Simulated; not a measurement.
# Band gap of CsCu2I3 (Cmcm) from density functionals to GW, part 2 of 2

What gap does each level of theory give for CsCu2I3 (Cmcm), and in what time?

Density functionals, hybrids and G0W0, plane waves, PAW. Known limits of the many-body steps: finite bands, screening cutoff and k mesh; no spin-orbit coupling in G0W0; d shells not analysed; screening cutoff under 40 eV in some runs.

So far. Step 5 (HSE06 on the 2×2×2 mesh): Over mesh and listed points the gap is 3.363 eV, direct, at k = Γ. HSE06 against LDA: 3.363 − 1.775 = +1.588 eV. The runs also differ in mesh (4×4×4 and 2×2×2), so how much of this comes from the functional alone is not known. Step 6 (PBE0 on the 2×2×2 mesh): Over mesh and listed points the gap is 4.052 eV, direct, at k = Γ. PBE0 against HSE06: 4.052 − 3.363 = +0.689 eV, with the same mesh, files and cutoff, and both edges at the same k points.

In doubt: one-shot GW on d or f shells is unsure (steps 7, 8, 9), so the values of those runs are not to be relied on; masses and optical values from hybrid runs of this build are listed as unsure (steps 8, 9), which bears on the screening that GW takes from such a start.

## 7. G0W0@r2SCAN, 2×2×2 mesh, 961 empty bands, screening to 100 eV

G0W0 replaces the xc potential by a self-energy built once from the orbitals of the start. Levels are corrected in the window of bands that the input names, at points of the mesh.

This step: G0W0 on r2SCAN, plane waves, PAW.

input.yaml

```yaml
crystal:
  lattice:
    - [5.27395, -6.58625, 0.0]
    - [5.27395, 6.58625, 0.0]
    - [0.0, 0.0, 6.09718]
  atoms:
    - { symbol: Cs, position: [0.3278, 0.6722, 0.25] }
    - { symbol: Cs, position: [0.6722, 0.3278, 0.75] }
    - { symbol: Cu, position: [0.851, 0.851, 0.0] }
    - { symbol: Cu, position: [0.149, 0.149, 0.5] }
    - { symbol: Cu, position: [0.149, 0.149, 0.0] }
    - { symbol: Cu, position: [0.851, 0.851, 0.5] }
    - { symbol: I, position: [0.8796, 0.1204, 0.25] }
    - { symbol: I, position: [0.1204, 0.8796, 0.75] }
    - { symbol: I, position: [0.836, 0.598, 0.25] }
    - { symbol: I, position: [0.164, 0.402, 0.75] }
    - { symbol: I, position: [0.598, 0.836, 0.75] }
    - { symbol: I, position: [0.402, 0.164, 0.25] }
kpoints:
  mp_grid: { grid: [2, 2, 2] }
hamiltonian:
  xc: r2scan
scf:
  occupations: { method: fixed }
gw:
  n_empty_bands: 961
  ecut_chi: 100.0
  qp_bands: [v4, c4]
  qp_kpoints: band_edges
  screening: { model: contour_deformation }
```

Command:

```
dft run input.yaml --threads 24 --pin off --max-ram 82944MiB --backend cuda --events-out ev --progress --plain --runs-dir out --devices 1 --max-vram 78GiB
```

Numbers of over 12 decimals in the logs are rounded to 6 here.

The log of the run:

```text
GPUs: using 1 of 1 available (devices: 1).
[...]
Crystal: 12 atoms, lattice volume = 423.578 Å³
Basis set: ecut = 500 eV, 10765 PW (Γ), exchange–correlation on 256×256×180 points (64 copies of the dense FFT grid, shifted against one another)
Bands: 118, of which v1, the nominal top of the filled ones, is band 98 counted from 1 (97 counted from 0)
Symmetry: 8 space group operations
[...]
k-points: 6 of 8
[...]
0   101      9.6592    -7.8597    -3.4771   -11.8778  0.8099    10.2039    10.2002  root
     0   102      9.6776    -8.5271    -3.6867   -12.8665  0.8060    10.3357    10.3303  root
[...]
5    99     10.4051    -7.9325    -3.9334   -12.4676  0.8044    11.0120    11.0068  root
     5   100     10.4051    -7.9325    -3.9334   -12.4676  0.8044    11.0120    11.0068  root
     5   101     10.5910    -8.5749    -3.9931   -13.2309  0.8003    11.2604    11.2539  root
     5   102     10.5910    -8.5749    -3.9931   -13.2309  0.8003    11.2604    11.2539  root
[key lines of the parts left out:]
SCF converged after 9 iterations
```

Run time: 14 s. Hardware: 1 × NVIDIA GB200 (shared by 2 runs) with 24 threads of Arm Neoverse V2, shared host; peak memory 4.8 GiB; 46 s of CPU time.

Numbers from this step:

```yaml
bands_summed: 1059
rpa_eps_infinity_on_this_mesh_eigenvalues: 3.806, 3.884, 3.942
plane_waves_in_the_screening_matrix: 955
g0w0_gap_over_the_corrected_points: 3.354 eV
k_of_the_valence_top: 0, 0, 0
k_of_the_conduction_bottom: 0, 0, 0
starting_gap_on_the_mesh: 2.496 eV
z_at_the_valence_top: 0.7357
z_at_the_conduction_bottom: 0.8227
least_direct_g0w0_gap_over_the_corrected_points: 3.354 eV
```

Over all 6 irreducible mesh points the G0W0 gap is 3.354 eV, direct, at k = Γ. The r2SCAN gap of this run on the mesh is 2.496 eV. The two states that bound the G0W0 gap lie that far apart at the start, so the correction of the gap is 3.354 − 2.496 = +0.858 eV.

## 8. G0W0@HSE06, 2×2×2 mesh, 447 empty bands, screening to 60 eV

This step: G0W0 on HSE06, plane waves, PAW.

Changes to input.yaml since step 7:

```diff
@@ -21,3 +21,3 @@
 hamiltonian:
-  xc: r2scan
+  xc: hse06
 scf:
@@ -25,4 +25,4 @@
 gw:
-  n_empty_bands: 961
-  ecut_chi: 100.0
+  n_empty_bands: 447
+  ecut_chi: 60
   qp_bands: [v4, c4]
```

The log of the run:

```text
GPUs: using 1 of 1 available (devices: 1).
[...]
Crystal: 12 atoms, lattice volume = 423.578 Å³
Basis set: ecut = 420 eV, 8275 PW (Γ)
Bands: 118, of which v1, the nominal top of the filled ones, is band 98 counted from 1 (97 counted from 0)
Symmetry: 8 space group operations
[...]
k-points: 6 of 8
[...]
0   100      9.6757    -7.0048    -2.9052   -10.3022  0.8374    10.0693    10.0680  root
     0   101      9.8914    -6.9827    -2.8581   -10.2209  0.8382    10.2728    10.2715  root
     0   102      9.9264    -7.0478    -3.2174   -10.8322  0.8312    10.4964    10.4933  root
[...]
5    99     10.7010    -7.0136    -3.4942   -11.1591  0.8278    11.3567    11.3522  root
     5   100     10.7010    -7.0136    -3.4942   -11.1591  0.8278    11.3567    11.3522  root
     5   101     10.8478    -6.1486    -3.3378    -9.9868  0.8307    11.3508    11.3482  root
     5   102     10.8478    -6.1486    -3.3378    -9.9868  0.8307    11.3508    11.3482  root
```

Run time: 31 s. Hardware: 1 × NVIDIA GB200 (shared by 2 runs) with 24 threads; peak memory 2.8 GiB; 2.1 min of CPU time.

Numbers from this step:

| Item | Value |
| --- | --- |
| bands summed | 545 |
| RPA ε∞ on this mesh (eigenvalues) | 3.424, 3.467, 3.516 |
| plane waves in the screening matrix | 461 |
| G0W0 gap over the corrected points | 3.945 eV |
| k of the valence top | 0, 0, 0 |
| k of the conduction bottom | 0, 0, 0 |
| starting gap on the mesh | 3.363 eV |
| Z at the valence top | 0.7856 |
| Z at the conduction bottom | 0.8406 |
| least direct G0W0 gap over the corrected points | 3.945 eV |

Over all 6 irreducible mesh points the G0W0 gap is 3.945 eV, direct, at k = Γ. The HSE06 gap of this run on the mesh is 3.363 eV. The two states that bound the G0W0 gap lie that far apart at the start, so the correction of the gap is 3.945 − 3.363 = +0.582 eV. G0W0@HSE06 against G0W0@r2SCAN with 545 bands (a further run, in the table below): 3.945 − 3.629 = +0.316 eV. The runs also differ in plane-wave cutoff (500 eV and 420 eV), so how much of this comes from the start alone is not known.

## 9. G0W0@PBE0, 2×2×2 mesh, 447 empty bands, screening to 60 eV

This step: G0W0 on PBE0, plane waves, PAW.

Changes to input.yaml since step 8:

```diff
@@ -21,3 +21,3 @@
 hamiltonian:
-  xc: hse06
+  xc: pbe0
 scf:
```

The log of the run:

```text
GPUs: using 1 of 1 available (devices: 1).
[...]
Crystal: 12 atoms, lattice volume = 423.578 Å³
Basis set: ecut = 420 eV, 8275 PW (Γ)
Bands: 118, of which v1, the nominal top of the filled ones, is band 98 counted from 1 (97 counted from 0)
Symmetry: 8 space group operations
[...]
k-points: 6 of 8
[...]
0   100     10.0061    -6.9963    -2.8082    -9.9597  0.8485    10.1615    10.1613  root
     0   101     10.2251    -6.9545    -2.7621    -9.8559  0.8493    10.3645    10.3643  root
     0   102     10.2713    -7.0109    -3.1093   -10.4436  0.8428    10.5955    10.5947  root
[...]
5    99     11.0507    -6.8713    -3.3594   -10.6311  0.8402    11.4524    11.4511  root
     5   100     11.0507    -6.8713    -3.3594   -10.6311  0.8402    11.4524    11.4511  root
     5   101     11.1961    -6.2456    -3.2388    -9.7611  0.8420    11.4735    11.4728  root
     5   102     11.1961    -6.2456    -3.2388    -9.7611  0.8420    11.4735    11.4728  root
```

It took 33 s on 1 × NVIDIA GB200 (shared by 2 runs) with 24 threads; peak memory 2.8 GiB.

Numbers from this step:

- bands summed: 545
- RPA ε∞ on this mesh (eigenvalues): 3.205, 3.243, 3.298
- plane waves in the screening matrix: 461
- G0W0 gap over the corrected points: 4.192 eV
- k of the valence top: 0, 0, 0
- k of the conduction bottom: 0, 0, 0
- starting gap on the mesh: 4.052 eV
- Z at the valence top: 0.7997
- Z at the conduction bottom: 0.8515
- least direct G0W0 gap over the corrected points: 4.192 eV

Over all 6 irreducible mesh points the G0W0 gap is 4.192 eV, direct, at k = Γ. The PBE0 gap of this run on the mesh is 4.052 eV. The two states that bound the G0W0 gap lie that far apart at the start, so the correction of the gap is 4.192 − 4.052 = +0.140 eV. G0W0@PBE0 against G0W0@HSE06 with 545 bands: 4.192 − 3.945 = +0.247 eV, with the same mesh, files and cutoffs, and both edges at the same k points. The program's warnings for this run: coarse exchange mesh.

## 10. Gap and time by level

Each gap is the least one over the points named; times are wall times on shared hosts, not benchmarks. A G0W0 time includes the run's own self-consistent start. Runs with listed points see these and the mesh alone, so an edge that moves elsewhere is missed. Rows marked * are further runs, not shown as steps, whose inputs differ from the G0W0 step on the same start in the columns given; solver thresholds can differ too.

```csv
level,mesh,"files, cutoff","bands summed, screening",points,gap (eV),valence top,conduction bottom,least direct gap (eV),time
LDA,4×4×4,"soft_2 PAW, 420 eV",-,mesh and listed points,1.775,Γ,Γ,1.775,1.9 s
r2SCAN,4×4×4,"soft_2 PAW, 500 eV",-,mesh and path,2.497,Γ,Γ,2.497,4.8 s
r2SCAN+SOC,4×4×4,"soft_2 PAW, 500 eV",-,mesh and listed points,2.407,Γ,Γ,2.407,6.6 s
HSE06,2×2×2,"soft_2 PAW, 420 eV",-,mesh and listed points,3.363,Γ,Γ,3.363,13 s
PBE0,2×2×2,"soft_2 PAW, 420 eV",-,mesh and listed points,4.052,Γ,Γ,4.052,11 s
G0W0@r2SCAN*,2×2×2,"soft_2 PAW, 500 eV","256, 30 eV",all 6 irreducible mesh points,4.373,Γ,Γ,4.373,6.4 s
G0W0@r2SCAN*,2×2×2,"soft_2 PAW, 500 eV","545, 60 eV",all 6 irreducible mesh points,3.629,Γ,Γ,3.629,8.4 s
G0W0@r2SCAN,2×2×2,"soft_2 PAW, 500 eV","1059, 100 eV",all 6 irreducible mesh points,3.354,Γ,Γ,3.354,14 s
G0W0@HSE06,2×2×2,"soft_2 PAW, 420 eV","545, 60 eV",all 6 irreducible mesh points,3.945,Γ,Γ,3.945,31 s
G0W0@PBE0,2×2×2,"soft_2 PAW, 420 eV","545, 60 eV",all 6 irreducible mesh points,4.192,Γ,Γ,4.192,33 s
```

## 11. Summary of results

- LDA, over mesh and listed points: 1.775 eV
- r2SCAN, over mesh and path: 2.497 eV
- r2SCAN+SOC, over mesh and listed points: 2.407 eV
- HSE06, over mesh and listed points: 3.363 eV
- PBE0, over mesh and listed points: 4.052 eV
- G0W0@r2SCAN (1059 bands, 2×2×2), over all 6 irreducible mesh points: 3.354 eV
- G0W0@HSE06, over all 6 irreducible mesh points: 3.945 eV
- G0W0@PBE0, over all 6 irreducible mesh points: 4.192 eV
- known limits: finite bands, screening cutoff and k mesh; no spin-orbit coupling in G0W0; d shells not analysed; screening cutoff under 40 eV in some runs

**Reading.** The rows run from 1.775 eV (LDA) to 4.373 eV (G0W0@r2SCAN (256 bands, 2×2×2)). They differ in mesh, plane-wave cutoff, bands and screening cutoff of G0W0 and the points over which the gap was sought as well as in level, so only pairs that share these are like for like. r2SCAN+SOC against r2SCAN: 2.407 − 2.497 = −0.090 eV, with the same mesh, set of files (read in its fully relativistic form for the spin-orbit run) and cutoff, and both edges at the same k points. The spin-orbit run sees mesh and listed points alone, so its gap is an upper bound: the coupling can move an edge off these points, and the change over the zone, its sign included where it is small, is not known. PBE0 against HSE06: 4.052 − 3.363 = +0.689 eV, with the same mesh, files and cutoff, and both edges at the same k points. G0W0@PBE0 against G0W0@HSE06 with 545 bands: 4.192 − 3.945 = +0.247 eV, with the same mesh, files and cutoffs, and both edges at the same k points. G0W0@r2SCAN (1059 bands, 2×2×2) moves the gap of its own start on the mesh by 3.354 − 2.496 = +0.858 eV, between the same two levels. Both edges that r2SCAN shows over mesh and path lie at k points where levels were corrected. Levels at other points were not corrected, so a lower G0W0 gap elsewhere in the zone is not ruled out. G0W0@HSE06 moves the gap of its own start on the mesh by 3.945 − 3.363 = +0.582 eV, between the same two levels. Both edges that HSE06 shows over mesh and listed points lie at k points where levels were corrected. Levels at other points were not corrected, so a lower G0W0 gap elsewhere in the zone is not ruled out. G0W0@PBE0 moves the gap of its own start on the mesh by 4.192 − 4.052 = +0.140 eV, between the same two levels. Both edges that PBE0 shows over mesh and listed points lie at k points where levels were corrected. Levels at other points were not corrected, so a lower G0W0 gap elsewhere in the zone is not ruled out. What spin-orbit coupling does to the G0W0 levels was not computed, so no sum with the G0W0 gap is formed. For G0W0@r2SCAN: from 256 bands and 30 eV to 1059 bands and 100 eV the gap moves by 3.354 − 4.373 = −1.019 eV (rung by rung 4.373, 3.629, 3.354 eV); bands and screening cutoff rise together, so their parts are not told apart. A line in one over the bands through the two highest rungs gives 3.354 + (3.354 − 3.629) × 545 / (1059 − 545) = 3.062 eV, and through the pair below 3.629 + (3.629 − 4.373) × 256 / (545 − 256) = 2.970 eV. The two differ by 0.092 eV, not under the 0.030 eV asked, so the law does not hold well over these rungs and the limit is not known. The other G0W0 rows are shown at one basis each (545 bands), so their distance from the limit is not known here. For G0W0@PBE0: the program's warnings for this run: coarse exchange mesh. The G0W0 runs are scalar-relativistic. One-shot GW is known to converge slowly in bands for compounds with shallow d shells. The cell holds Cu; the filling of the d shell and its place against the gap were not analysed here. No pair of G0W0 runs that differ in the mesh alone is shown (2×2×2 is a supercell whose nearest images lie 12 Å apart), so the error from the mesh is not known here. G0W0@r2SCAN runs of this series with other atomic data on the same mesh, not shown as steps, give 3.645 eV (hard PAW, 700 eV, 545 bands, screening to 60 eV; the table's row with the same empty bands and screening cutoff has 3.629 eV); where bands and cutoffs differ too, the part of the files is not isolated. A screening cutoff under 40 eV is crude: G0W0@r2SCAN with 256 bands at 30 eV.

[Paths, hosts, dates, memory and timing lines, banners, echoed tables and standing remarks are left out of the program output.]

[Logs are printed without paths, hosts, clocks, repeated set-up lines and the standing remarks that a program may print on its own settings, such as how far it seeks lower states.]

[Runs of the session that timed out or met a known fault of the program may be left out.]

[Cells called generated may have been cut or substituted from an entry of the Crystallography Open Database or the Materials Project.]

[Hosts, paths, dates, database ids (printed as entryN), source tags and the programs' standing remarks are cut or masked in the printed files.]

[Where an RPA ε∞ is given, it is that of the G0W0 mesh and is not shown converged in it. Names of k-points follow the symmetry that the program found, which can be lower than the space group named. Band edges on a path are those of the sampled points; other points can move an edge, and change direct to indirect where valleys lie close.]

[Hybrid gaps are those of their k-mesh and are not shown converged in it.]
